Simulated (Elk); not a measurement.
# Cost against accuracy in the optics of RbCl, part 2 of 3

Aim: to see which settings the spectrum of RbCl depends on, and what each costs. The cell comes from an older database entry, whose edges can differ from later determinations, mostly by under a per cent.

Elk 11.2.3 (patched build); DFT, LDA, all-electron APW+lo, Dirac cores, scalar-relativistic bands, independent-particle optical response without local fields.

So far. Step 7 (Functional PBE): ε∞ goes from 2.62 to 2.50 and the main peak goes from 9.95 to 10.2 eV, at about the same cost with the bands' step included (this step alone took 0.92 s, against 0.74 s). Step 8 (Ground state with TB-mBJ): With TB-mBJ the gap on the mesh is 8.01 eV, against 4.60 eV in the first ground state.

The database entry behind the starting cell differs from later determinations by our own check (about 0.5 % short), so it need not match the best structure at ambient conditions.

## 9. Functional TB-mBJ

The TB-mBJ potential is a meta-GGA potential fitted to gaps; it has no energy functional, so it serves for bands and spectra only.

This step: DFT, mBJ, all-electron APW+lo, Dirac cores, scalar-relativistic bands, independent-particle optical response without local fields (Elk 11.2.3 (patched build)).

elk.in reads:

```
tasks
  121

optcomp
  1 1

xctype
  100 208 12

metagga
  .true.

nempty
  12

lorbcnd
  .true.

rgkmax
  7.0

swidth
  0.0055124

wplot
  400 100 0
  0.0 0.58799

sppath
  './'

avec
  0.000000000000 6.186963332025 6.186963332025
  6.186963332025 0.000000000000 6.186963332025
  6.186963332025 6.186963332025 0.000000000000

atoms
  2
  'Rb.in'
  1
  0.000000000000 0.000000000000 0.000000000000   0.000 0.000 0.000
  'Cl.in'
  1
  0.500000000000 0.500000000000 0.500000000000   0.000 0.000 0.000

ngridk
  8 8 8
```

The run is started by

```console
> OMP_NUM_THREADS=4 elk
```

Numbers of over 12 decimals in the logs are rounded to 6 here.

Output:

```text
┌─────────────────────────────────┐
│ Elk code version 11.2.3 started │
└─────────────────────────────────┘

Info(readinput): parameters set by metagga option
 lmaxi : 2
 gmaxvr :    16.00000000
 nrmtscf :    3.000000000
 msmgmt : 4
 epspot :    1000000.000
 epsengy :   0.1000000000E-05
 rminall :   0.1000000000E-04

┌────────────────────┐
│ Current task : 121 │
└────────────────────┘

Info(dielectric):
 dielectric tensor written to EPSILON_ij.OUT
 optical conductivity written to SIGMA_ij.OUT
 for components
  i = 1, j = 1

┌──────────────────┐
│ Elk code stopped │
└──────────────────┘
```

The job ended after 1.1 s (4 threads of Intel Xeon Platinum 8488C (Sapphire Rapids), shared host; peak memory 0.07 GiB; 4 s of CPU time).

This step gave:

- electronic dielectric constant ε∞, mean over x, y and z (by symmetry where fewer were run): 2.055
- main peak of Im epsilon, first axis: 11.43 eV
- centre of weight of the strongest loss peak in the window: 12.98 eV

TB-mBJ gaps from this build of Elk lie 0.1 to 0.25 eV off published all-electron values in test cases.

The Im ε has structure finer than the step of the table below, so its rows give means over 0.5 eV, whole bins alone (the curve runs from 0 to 16.0 eV). Peaks (eV: height): base run 7.56: 3.19, 9.96: 4.23, 15.52: 2.56; functional TB-mBJ 10.40: 2.82, 11.44: 2.94.

The runs together. Table of Im ε by photon energy; means over each step:

```
photon energy (eV)  base run  functional TB-mBJ
               0.5   0.00302             9.7e-4
               1.0   0.00621            0.00196
               1.5   0.00979            0.00299
               2.0    0.0141            0.00411
               2.5    0.0195            0.00533
               3.0    0.0270            0.00670
               3.5    0.0387            0.00829
               4.0    0.0625             0.0102
               4.5     0.159             0.0124
               5.0     0.521             0.0153
               5.5     0.645             0.0190
               6.0      1.20             0.0241
               6.5      1.82             0.0315
               7.0      2.36             0.0435
               7.5      2.95             0.0681
               8.0      2.30              0.162
               8.5      1.28              0.444
               9.0      1.65               1.04
               9.5      2.81               1.49
              10.0      3.58               2.05
              10.5      2.71               2.68
              11.0      1.67               2.42
              11.5      1.14               2.83
              12.0     0.748               2.36
              12.5     0.960               1.69
              13.0     0.834               1.20
              13.5     0.983              0.688
              14.0     0.979              0.811
              14.5      1.43              0.832
              15.0      2.07               1.13
              15.5      2.44               1.08
```

ε∞ goes from 2.62 to 2.06 and the main peak goes from 9.95 to 11.4 eV, at 4.3 times the base run's time with the bands' step included (this step alone took 1.1 s, against 0.74 s).

## 10. RPA with local fields, TB-mBJ

This step: DFT, mBJ, all-electron APW+lo, Dirac cores, scalar-relativistic bands, RPA, optical limit (Elk 11.2.3 (patched build)).

Changes to elk.in since step 9:

```diff
@@ -1,3 +1,9 @@
 tasks
-  121
+  320
+
+fxctype
+  1
+
+gmaxrf
+  2.0
```

The run is started by

```console
> OMP_NUM_THREADS=4 elk
```

Output:

```text
┌─────────────────────────────────┐
│ Elk code version 11.2.3 started │
└─────────────────────────────────┘

Info(readinput): parameters set by metagga option
 lmaxi : 2
 gmaxvr :    16.00000000
 nrmtscf :    3.000000000
 msmgmt : 4
 epspot :    1000000.000
 epsengy :   0.1000000000E-05
 rminall :   0.1000000000E-04

┌────────────────────┐
│ Current task : 320 │
└────────────────────┘

Info(tddftlr):
 Dielectric tensor written to EPSILON_TDDFT_ij.OUT
 Inverse written to EPSINV_TDDFT_ij.OUT
 Macroscopic part written to EPSM_TDDFT_ij.OUT
 for components
  i = 1, j = 1

 Faraday angle parameters Δδ and Δβ written to FARADAY.OUT
 MOKE Kerr angle written to KERR_TDDFT.OUT
 Magnetic linear dichroism (MLD) spectrum written to MLD.OUT

 Note that the q-vector is zero and therefore the head of the
 tensor is a 3 × 3 matrix and the wings are 3 × ngrf matrices

┌──────────────────┐
│ Elk code stopped │
└──────────────────┘
```

The job ended after 4.5 min (4 threads; peak memory 0.14 GiB).

Read-outs, printed or worked out from the files:

| Item | Value |
| --- | --- |
| electronic dielectric constant ε∞, mean over x, y and z (by symmetry where fewer were run) | 1.761 |
| main peak of Im epsilon, first axis | 11.86 eV |
| centre of weight of the strongest loss peak in the window | 13.28 eV |

TB-mBJ gaps from this build of Elk lie 0.1 to 0.25 eV off published all-electron values in test cases.

The runs together. Table of Im ε by photon energy; read off at these points:

```
photon energy (eV)  functional TB-mBJ  RPA with local fields, TB-mBJ
              0.00                  0                              -
              0.50             9.7e-4                         6.1e-4
              1.00            0.00195                        0.00122
              1.50            0.00299                        0.00187
              2.00            0.00410                        0.00256
              2.50            0.00532                        0.00332
              3.00            0.00670                        0.00417
              3.50            0.00828                        0.00515
              4.00             0.0101                        0.00629
              4.50             0.0124                        0.00768
              5.00             0.0153                        0.00942
              5.50             0.0190                         0.0117
              6.00             0.0240                         0.0147
              6.50             0.0313                         0.0192
              7.00             0.0431                         0.0266
              7.50             0.0663                         0.0417
              8.00              0.154                          0.108
              8.50              0.418                          0.300
              9.00               1.11                          0.677
              9.50               1.45                          0.744
             10.00               1.95                           1.08
             10.40               2.82                           1.61
             10.50               2.75                           1.69
             11.00               2.19                           1.20
             11.44               2.94                           1.51
             11.50               2.88                           1.49
             11.88               2.56                           1.70
             12.00               2.24                           1.60
             12.50               1.68                           1.27
             13.00               1.21                           1.26
             13.50              0.612                          0.600
             14.00              0.905                          0.637
             14.50              0.856                          0.429
             15.00               1.23                          0.518
             15.50               1.01                          0.405
```

Against “functional TB-mBJ”: ε∞ goes from 2.06 to 1.76, the main peak goes from 11.4 to 11.9 eV and the centre of weight of the strongest loss peak goes from 13.0 to 13.3 eV, at 7.4 times that run's time with the bands' step included (this step alone took 4.5 min, against 1.1 s).

## 11. Bootstrap kernel, TB-mBJ

The bootstrap kernel takes its long-range strength from the dielectric function itself, with no typed parameter.

This step: DFT, mBJ, all-electron APW+lo, Dirac cores, scalar-relativistic bands, linear-response TDDFT with the bootstrap kernel, optical limit (Elk 11.2.3 (patched build)).

Changes to elk.in since step 10:

```diff
@@ -4,3 +4,3 @@
 fxctype
-  1
+  210
```

The run is started by

```console
> OMP_NUM_THREADS=4 elk
```

Output:

```text
┌─────────────────────────────────┐
│ Elk code version 11.2.3 started │
└─────────────────────────────────┘

Info(readinput): parameters set by metagga option
 lmaxi : 2
 gmaxvr :    16.00000000
 nrmtscf :    3.000000000
 msmgmt : 4
 epspot :    1000000.000
 epsengy :   0.1000000000E-05
 rminall :   0.1000000000E-04

┌────────────────────┐
│ Current task : 320 │
└────────────────────┘
Info(tddftlr): done 10 bootstrap iterations
 head of matrix v⁻¹⸍² f_xc v⁻¹⸍² :   0.3034457898
  multiplied by -4π gives α :   -3.813212255
Info(tddftlr): done 20 bootstrap iterations
[...]
Info(tddftlr): done 30 bootstrap iterations
 head of matrix v⁻¹⸍² f_xc v⁻¹⸍² :   0.3017797758
  multiplied by -4π gives α :   -3.792276507

Info(tddftlr):
 Dielectric tensor written to EPSILON_TDDFT_ij.OUT
 Inverse written to EPSINV_TDDFT_ij.OUT
 Macroscopic part written to EPSM_TDDFT_ij.OUT
 for components
  i = 1, j = 1

 Faraday angle parameters Δδ and Δβ written to FARADAY.OUT
 MOKE Kerr angle written to KERR_TDDFT.OUT
 Magnetic linear dichroism (MLD) spectrum written to MLD.OUT

 Note that the q-vector is zero and therefore the head of the
 tensor is a 3 × 3 matrix and the wings are 3 × ngrf matrices

┌──────────────────┐
│ Elk code stopped │
└──────────────────┘
```

Elapsed: 4.3 min, on 4 threads; peak memory 0.14 GiB.

This step gave:

```
electronic dielectric constant ε∞, mean over x, y and z (by symmetry where fewer were run) : 2.040
main peak of Im epsilon, first axis                                                        : 9.540 eV
centre of weight of the strongest loss peak in the window                                  : 12.65 eV
```

TB-mBJ gaps from this build of Elk lie 0.1 to 0.25 eV off published all-electron values in test cases.

The Im ε has structure finer than the step of the table below, so its rows give means over 0.5 eV, whole bins alone (the curve runs from 0.0400 to 16.0 eV). Peaks (eV: height): RPA with local fields, TB-mBJ 10.52: 1.69, 11.88: 1.70; bootstrap kernel, TB-mBJ 8.92: 2.88, 9.52: 3.23, 10.20: 2.86, 11.24: 1.93.

The runs together. The Im ε by photon energy; means over each step:

```
photon energy (eV)  RPA with local fields, TB-mBJ  bootstrap kernel, TB-mBJ
               0.5                         6.1e-4                   0.00112
               1.0                        0.00123                   0.00227
               1.5                        0.00187                   0.00350
               2.0                        0.00257                   0.00483
               2.5                        0.00333                   0.00632
               3.0                        0.00418                   0.00803
               3.5                        0.00515                    0.0101
               4.0                        0.00630                    0.0126
               4.5                        0.00770                    0.0157
               5.0                        0.00944                    0.0199
               5.5                         0.0117                    0.0257
               6.0                         0.0148                    0.0343
               6.5                         0.0193                    0.0482
               7.0                         0.0269                    0.0741
               7.5                         0.0431                     0.141
               8.0                          0.114                     0.523
               8.5                          0.307                      1.52
               9.0                          0.607                      2.57
               9.5                          0.784                      2.80
              10.0                           1.10                      2.62
              10.5                           1.57                      2.10
              11.0                           1.31                      1.66
              11.5                           1.46                      1.75
              12.0                           1.64                      1.43
              12.5                           1.35                      1.08
              13.0                           1.28                     0.858
              13.5                          0.676                     0.477
              14.0                          0.567                     0.516
              14.5                          0.424                     0.450
              15.0                          0.481                     0.594
              15.5                          0.427                     0.582
```

Against “RPA with local fields, TB-mBJ”: ε∞ goes from 1.76 to 2.04, the main peak, at 11.9 eV before, now lies at 9.54 eV and the centre of weight of the strongest loss peak goes from 13.3 to 12.7 eV, at about the same cost with the bands' step included (this step alone took 4.3 min, against 4.5 min).

## 12. Ground state with TB-mBJ and spin-orbit coupling

This step: DFT, mBJ, all-electron APW+lo, Dirac cores, scalar-relativistic bands with second-variational spin-orbit coupling, ground state (Elk 11.2.3 (patched build)).

Changes to elk.in since step 11:

```diff
@@ -1,12 +1,4 @@
 tasks
-  320
-
-fxctype
-  210
-
-gmaxrf
-  2.0
-
-optcomp
-  1 1
+  1
+  120
 
@@ -27,8 +19,16 @@
 
+spinorb
+  .true.
+
+cmagz
+  .true.
+
 swidth
-  0.0055124
+  0.0018375
 
-wplot
-  400 100 0
-  0.0 0.58799
+maxscl
+  100
+
+epsengy
+  1e-05
```

The run is started by

```console
> OMP_NUM_THREADS=4 elk
```

Output:

```text
  species : 2 (Cl)
   atom 1                    :   0.1303663639E-24
 total in muffin-tins        :  -0.2842955209E-24
 total moment                :  -0.2945887201E-24

Tran-Blaha '09 constant c :    1.394728273

RMS change in Kohn-Sham potential (target) :   0.8249675441E-01 (   1000000.000    )
Absolute change in total energy (target)   :   0.7300441348E-04 (  0.1000000000E-04)

[... 1 loops left out ...]

┌─────────────────┐
│ Loop number : 4 │
└─────────────────┘

Energies :
 Fermi                       :     0.46751270954311E-01
[...]
total in muffin-tins        :    51.38434800
 total calculated charge     :    53.99991602
 total charge                :    54.00000000
 error                       :   0.8397878401E-04

Moments :
 interstitial                :   0.1004683545E-25
 muffin-tins
  species : 1 (Rb)
   atom 1                    :   0.2189363799E-26
  species : 2 (Cl)
   atom 1                    :   0.5026809997E-25
 total in muffin-tins        :   0.5245746377E-25
 total moment                :   0.6250429922E-25

Tran-Blaha '09 constant c :    1.394728233

┌──────────────────────────────┐
│ Self-consistent loop stopped │
└──────────────────────────────┘

Wrote STATE.OUT
[key lines of the parts left out:]
total energy                :     -3313.5667745750
```

It took 47 s on 4 threads; peak memory 0.37 GiB; 2.6 min of CPU time.

Read-outs, printed or worked out from the files:

- Fermi energy: 1.272 eV
- gap on the k-mesh: 7.970 eV
- direct gap on the mesh: 7.970 eV
- total moment: 6.25e-26 μB

With TB-mBJ and spin-orbit coupling the gap on the mesh is 7.97 eV, against 4.60 eV in the first ground state.

(Continued in part 3 of 3.)

[Machine, clock and banner lines and Python warnings are left out of the logs.]

[Logs are printed without paths, hosts, clocks, repeated set-up lines and the standing remarks that a program may print on its own settings, such as how far it seeks lower states.]

[Hosts, paths, dates, database ids (printed as entryN), source tags and the programs' standing remarks are cut or masked in the printed files.]
